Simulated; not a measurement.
# The hydrogen interstitial H_i (bond centre, by N) in Al3GaN4 (Pm) at charge +1, part 2 of 2

How does the lattice of Al3GaN4 (Pm) respond to H_i (bond centre, by N) at charge +1, and which states lie at the filling edge? The model is a cell of 96 host atoms with 1 H put in.

Plane-wave PAW DFT, PBEsol; relaxation and single points of a defect supercell at fixed charge in a uniform background.

So far: The starting structure; Geometry, PBEsol.

## Step 3: Single point on the relaxed structure

Level of this step: plane-wave PAW DFT, PBEsol; single point of a charged defect supercell on the structure relaxed with PBEsol.

The relaxed structure is kept and the sampling changed to a 2×2×2 shifted mesh. This run also reports how far each state near the gap is spread.

The sampling is now a 2×2×2 shifted mesh.

qp1.point/input.yaml

```yaml
crystal:
  checkpoint: "../qp1.relax.run"
  host: checkpoint
total_charge: 1
basis:
  ecutwfc: 420
  xc_grid: 2
hamiltonian:
  xc: pbesol
kpoints:
  mp_grid: { grid: [2, 2, 2], shift: [0.5, 0.5, 0.5] }
scf:
  occupations: { method: fermi_dirac, width: 0.01 }
  max_iter: 100
output:
  forces: true
  eigenvalues: true
  charged_corrections:
    epsilon: [4.99, 4.79, 4.8]
    static_epsilon: [9.98, 8.63, 8.67]
    defect_position: [0.530838, 0.5, 0.500535]
  eigenstates: { localisation: true }
  populations: true
  band_densities: [{ bands: [v1, v1] }, { bands: [c1, c1] }]
  write_density: true
  write_potential: true
  volumetric_format: npy
checkpoint:
  read: "../qp1.relax.run"
  write: "../qp1.point.run"
  compress: false
  write_wavefunctions: false
  write_every: 100000
```

The run is started by

```
> dft run input.yaml --threads 4 --pin off --max-ram 7536MiB --backend cpu --events-out ev --progress --plain --runs-dir out
```

Numbers of over 12 decimals in the logs are rounded to 6 here.

Log:

```text
[...]
crystal.checkpoint: the structure is that of <dir>, a `relax` run, at its step 11: its result, under pbesol at a charge of 1 e; 97 atoms read, 0 with a starting moment; crystal.structure_sha256 for this input is
[...]
Crystal: 97 atoms, lattice volume = 1026.364 Å³
Basis set: ecut = 420 eV, 20007 PW (Γ), exchange–correlation on 144×128×150 points (8 copies of the dense FFT grid, shifted against one another)
Bands: 349, of which v1, the nominal top of the filled ones, is band 252 counted from 1 (251 counted from 0)
Symmetry: 1 space group operations
[...]
k-points: 4 of 8 (time reversal used)
[...]
Stability of the state it starts from, as read at its close in the unpolarized treatment: not read negative (Ritz values of 1 − χ₀K, real part plus size of imaginary part, from 1.1 to 1.4, by its mixing steps under no symmetry)
[...]
iter 1 solved again at ethr=4.32e-8 eV; its pass at ethr=3.10e-3 eV (dr2=2.17e-4 eV) is discarded
[...]
SCF iter   6: F=-82111.898212 eV  HF=-82111.898212 eV  |F-HF|=1.75e-10  |Δ(HF+E_count)|=   4.64e-9  Δρ=1.83e-7  dr2=3.84e-10  ethr=1.37e-12  ⟨swp⟩=5.0  Hψ=7184  notcnv=0
SCF 1 converged in 6 iterations: F = -82111.898212 eV  dr2 = 3.84e-10
[...]
SCF converged after 6 iterations
Free energy (F): -82111.898212 eV
[...]
Internal energy: -82111.898212 eV  (E = F + TS)
E sigma→0 (E₀):  -82111.898212 eV
Fermi energy:    9.752468 eV
[...]
--- Forces (eV/Å), atoms counted from 1 ---
  atom   1  Al    -0.00175241     0.00246165     0.00101632
  atom   2  Al    -0.00107880     0.00072510     0.00205160
  [... 20 atoms left out ...]
  atom  23  N      0.00768334    -0.00309611     0.00185657
  [... 42 atoms left out ...]
  atom  66  Al    -0.00189113    -0.00178172    -0.00019336
  [... 2 atoms left out ...]
  atom  69  N     -0.00020189     0.00048924     0.00146750
  [... 1 atom left out ...]
  atom  71  N      0.00028939    -0.00602717    -0.00120044
  [... 1 atom left out ...]
  atom  73  Al    -0.01189290     0.00193804    -0.00332967
  [... 1 atom left out ...]
  atom  75  Al    -0.00183106    -0.00317506     0.00321776
  [... 2 atoms left out ...]
  atom  78  N     -0.00851032     0.00461908    -0.00099774
  [... 6 atoms left out ...]
  atom  85  N     -0.00083529    -0.00057894     0.00102362
  [... 5 atoms left out ...]
  atom  91  Al    -0.00022511     0.00189517     0.00274112
  [... 5 atoms left out ...]
  atom  97  H      0.01882196    -0.00572298    -0.00220111
  max |Σ_I F_I| component: 2.59e-4 eV/Å
[...]
F Makov-Payne    = n/a  (the rows are of the electrons' constant alone; dft place-levels tells what screens the charge)
[...]
--- Band table (eV) ---
[...]
[... further k-points left out ...]
--- Löwdin populations: 97 sites ---
  site symbol       q [e]
     0     Al      1.9087
     1     Al      1.9052
  [... 20 atoms left out ...]
    22      N      5.8617
  [... 42 atoms left out ...]
    65     Al      1.8858
  [... 2 atoms left out ...]
    68      N      5.9388
  [... 1 atom left out ...]
    70      N      5.8677
  [... 1 atom left out ...]
    72     Al      1.8779
  [... 1 atom left out ...]
    74     Al      1.8986
  [... 2 atoms left out ...]
    77      N      5.8955
  [... 6 atoms left out ...]
    84      N      5.9386
  [... 5 atoms left out ...]
    90     Al      1.8978
  [... 5 atoms left out ...]
    96      H      0.7134
  spilling = 0.005455 (of n_electrons = 504.000000)
--- Band densities, each state counted as filled ---
  window                                       electrons  max residual (eV)  cut levels
  bands: [v1, v1]                               2.000000             2.3e-9           0
  bands: [c1, c1]                               2.000000             4.5e-6           0
```

Elapsed: 2.5 min, on 4 threads of Arm Neoverse V1, shared host; peak memory 5.8 GiB; 9.7 min of CPU time.

Under PBEsol at a 2×2×2 shifted mesh the largest force component on this structure is 0.02 eV/Å.

States next to the filling edge at the first k-point, on the run's own zero (eigenstates.tsv). The participation number counts the atoms that a state is spread over, of 97; bands count from 0.

| spin | band | energy (eV) | occupation | participation | largest share on | share |
| --- | --- | --- | --- | --- | --- | --- |
| both | 246 | 7.296 | 2.00 | 52.1 | N24 | 0.03 |
| both | 247 | 7.322 | 2.00 | 44.7 | N15 | 0.05 |
| both | 248 | 7.358 | 2.00 | 45.9 | N95 | 0.04 |
| both | 249 | 7.368 | 2.00 | 54.5 | N39 | 0.03 |
| both | 250 | 7.541 | 2.00 | 57.0 | N8 | 0.03 |
| both | 251 | 7.566 | 2.00 | 51.4 | N47 | 0.04 |
| both | 252 | 11.927 | 0.00 | 85.7 | N23 | 0.02 |
| both | 253 | 12.405 | 0.00 | 88.1 | Al74 | 0.02 |
| both | 254 | 12.630 | 0.00 | 72.3 | H97 | 0.05 |
| both | 255 | 12.754 | 0.00 | 85.1 | H97 | 0.03 |
| both | 256 | 12.899 | 0.00 | 72.8 | H97 | 0.03 |

Under PBEsol at the first k-point of a 2×2×2 shifted mesh, the highest filled state is spread over 51 of 97 atoms, and the lowest empty one, 4.36 eV above it, is spread over 86 of 97 atoms.

Valence electrons by atom (Löwdin), nearest atoms first, with the excess over far atoms of the same element, which can also hold differences between inequivalent host sites (the log counts sites from 0):

| atom | distance from the centre (Å) | electrons | excess |
| --- | --- | --- | --- |
| N78 | 0.92 | 5.895 | -0.041 |
| Al66 | 1.11 | 1.886 | -0.023 |
| H97 | 1.16 | 0.713 | - |
| N23 | 2.34 | 5.862 | -0.074 |
| Al73 | 2.43 | 1.878 | -0.031 |
| N69 | 2.45 | 5.939 | 0.003 |
| N85 | 2.45 | 5.939 | 0.003 |
| Al75 | 2.51 | 1.899 | -0.010 |

Smooth density of the highest filled band in the ac plane at fractional y = 0.500, through the centre, with atoms of Al and N and H within 0.45 Å of it.

Values in units of 1e-2 Å⁻³, 13 rows by 16 columns, each cell a mean:
```
0.1 0.1 0.0 0.1 1.3 2.5 0.3 0.0 0.0 0.0 0.0 0.1 1.1 1.9 0.2 0.0
0.0 0.0 0.0 0.1 1.3 2.0 0.2 0.0 0.0 0.0 0.0 0.1 1.1 1.6 0.2 0.0
0.0 0.0 0.0 0.0 0.1 0.1 0.0 0.0 0.0 0.0 0.0 0.0 0.1 0.1 0.0 0.0
0.0 0.0 0.0 0.0 0.0 0.0 0.0 0.0 0.0 0.0 0.0 0.0 0.0 0.0 0.0 0.0
0.3 0.4 0.1 0.0 0.0 0.0 0.0 0.0 0.1 0.2 0.0 0.0 0.0 0.0 0.0 0.0
0.5 0.6 0.0 0.0 0.0 0.1 0.0 0.0 0.2 0.2 0.0 0.0 0.0 0.0 0.0 0.0
0.2 0.2 0.0 0.0 0.5 1.1 0.2 0.0 0.1 0.1 0.0 0.0 0.4 0.6 0.1 0.0
0.0 0.0 0.0 0.1 1.2 2.5 0.2 0.0 0.0 0.0 0.0 0.1 1.1 1.5 0.1 0.0
0.0 0.0 0.0 0.1 0.4 0.5 0.1 0.0 0.0 0.0 0.0 0.0 0.3 0.3 0.0 0.0
0.0 0.0 0.0 0.0 0.0 0.0 0.0 0.0 0.0 0.0 0.0 0.0 0.0 0.0 0.0 0.0
0.1 0.1 0.1 0.0 0.0 0.0 0.0 0.0 0.1 0.1 0.0 0.0 0.0 0.0 0.0 0.0
0.7 1.2 0.2 0.0 0.0 0.0 0.0 0.1 0.5 0.8 0.2 0.0 0.0 0.0 0.0 0.1
0.6 0.7 0.1 0.0 0.3 0.3 0.1 0.0 0.4 0.5 0.1 0.0 0.2 0.2 0.0 0.1
```
Columns run along a (10.1 Å), rows up along c (10.8 Å). Atoms in or near the plane, at fractional coordinates: Al at (0.25, 0.08), Al at (0.00, 0.41), N at (0.06, 0.08), N at (0.32, 0.42), Al at (0.24, 0.58), Al at (0.00, 0.92), N at (0.06, 0.58), N at (0.31, 0.92), Al at (0.75, 0.08), Al at (0.50, 0.40), N at (0.56, 0.08), N at (0.81, 0.42), Al at (0.76, 0.58), Al at (0.50, 0.92) and more.

Smooth density of the lowest empty band in the ac plane at fractional y = 0.500, through the centre, with atoms of Al and N and H within 0.45 Å of it.

Ten even steps from '_' (0.02 × 1e-2 Å⁻³) to '@' (4.04 × 1e-2 Å⁻³), each cell a mean:
```
________________....________________________....________
______________::**==..____________________::**==..______
______________::****..____________________::##**::______
______________________________________________..________
________________________________________________________
______________________________________....______________
______________________________________....______________
______________________________________....______________
__..________________....____..::..____..________________
..----..__________..::::::__++@@--______________________
..--::____________..::::::__==%%--______________________
______________________....____..________________________
______________..::::________________________::..________
______________--%%%%--____________________--%%==..______
______________..**##::____________________::##==..______
________________________________________________________
__________....__________________________________________
__________......________________________________________
________________________________________________________
________________________________________________________
______________________________..________________________
..--::..____________________..==::..____________________
..--::______________________..--::______________________
________________________________________________________
```
Columns run along a (10.1 Å), rows up along c (10.8 Å). Atoms in or near the plane, at fractional coordinates: Al at (0.25, 0.08), Al at (0.00, 0.41), N at (0.06, 0.08), N at (0.32, 0.42), Al at (0.24, 0.58), Al at (0.00, 0.92), N at (0.06, 0.58), N at (0.31, 0.92), Al at (0.75, 0.08), Al at (0.50, 0.40), N at (0.56, 0.08), N at (0.81, 0.42), Al at (0.76, 0.58), Al at (0.50, 0.92) and more.

Valence density in the ac plane at fractional y = 0.500, through the centre, with atoms of Al and N and H within 0.45 Å of it. It is the smooth field of the valence electrons, not physical close to the nuclei.

Ten even steps from '0' (0.0 e/Å³) to '9' (3.5 e/Å³), each cell a mean:
```
0000001255210000000002552100
0000001599620000000014995200
0000001377410000000013774100
0000000122100000000001221000
0000000000000000000000000000
0000000000000000000000000000
0000000000000000000000000000
0000000000000000000000000000
2442000000000124410000000000
5994100000002469941000000001
4874100000001358831000000001
2321000111000112210001110000
0000000255310000000012542100
0000001499620000000015995100
0000000367410000000013774100
0000000112100000000001221000
0000000000000000000000000000
0000000000000000000000000000
0000000000000000000000000000
0000000000000000000000000000
2442100000000024421000000000
5995200000000149952000000001
4884100000000148841000000001
1321000011000013210000110000
```
Columns run along a (10.1 Å), rows up along c (10.8 Å). Atoms in or near the plane, at fractional coordinates: Al at (0.25, 0.08), Al at (0.00, 0.41), N at (0.06, 0.08), N at (0.32, 0.42), Al at (0.24, 0.58), Al at (0.00, 0.92), N at (0.06, 0.58), N at (0.31, 0.92), Al at (0.75, 0.08), Al at (0.50, 0.40), N at (0.56, 0.08), N at (0.81, 0.42), Al at (0.76, 0.58), Al at (0.50, 0.92) and more.

From the caveats of place-levels on the PBEsol run of this state at a 2×2×2 shifted mesh, each cut to its opening words:

- charge +1: it parts from the run at its places by a charge that spreads by about 4 Å along one vector (1.7 Å or more is wide), by its potential at epsilon [4.99, 4.79, [...]

## Step 4: What came out

```json
{"charge": "+1", "total moment": "none, the run has no spin polarisation", "energy gained in the first finished relaxation of this state as set up": "12.25 eV, from the start as set up", "largest displacement from the places given at the start": "1.16 Å", "neighbours of H97": "N 1.05, Al 1.98, Al 2.01, Al 2.03, Al 2.11, N 2.20, N 2.26 Å", "highest filled state at the first k-point": "spread over 51 of 97 atoms", "lowest empty state at the first k-point": "4.36 eV above it, spread over 86 of 97 atoms"}
```

**Reading.** At charge +1 the cell relaxes by 12.25 eV from its start (a figure that depends in part on that start) in its first finished relaxation; after the last one (PBEsol) atoms stand up to 1.16 Å from the places given at the start; at the first k-point the highest filled state is spread over 51 of 97 atoms and the lowest empty one lies 4.36 eV above it. place-levels (PBEsol) holds charge +1 at 0 μB, and puts (+1/0) at 3.80 eV (no change of the lowest state) above the valence top, with a gap of 3.48 eV. The energy fell by 12.249 eV from the randomly displaced start; against the sites as typed, H97 ends farthest off, by 1.16 Å, once the mean shift is taken out. H97 ends 1.16 Å from where it was put, so the defect's name tells the start alone. Against a neutral run at the same places, place-levels reads the difference in charge as wide (4.03 Å where it is widest against the cell, wide from 1.75 Å); the carrier so read can be that of either run. Keep in mind: PBEsol makes the gap too small and tends to spread out bound carriers.

[Logs are printed without paths, hosts, clocks, repeated set-up lines and the standing remarks that a program may print on its own settings, such as how far it seeks lower states.]

[Hosts, paths, dates, database ids (printed as entryN), source tags and the programs' standing remarks are cut or masked in the printed files.]

[A defect's name tells the site on which it was built; relaxed atoms can leave that site.]

[For some hosts the program warned that the k-mesh of the response run may be too coarse for force constants and the static dielectric constant; such warnings are not shown here.]
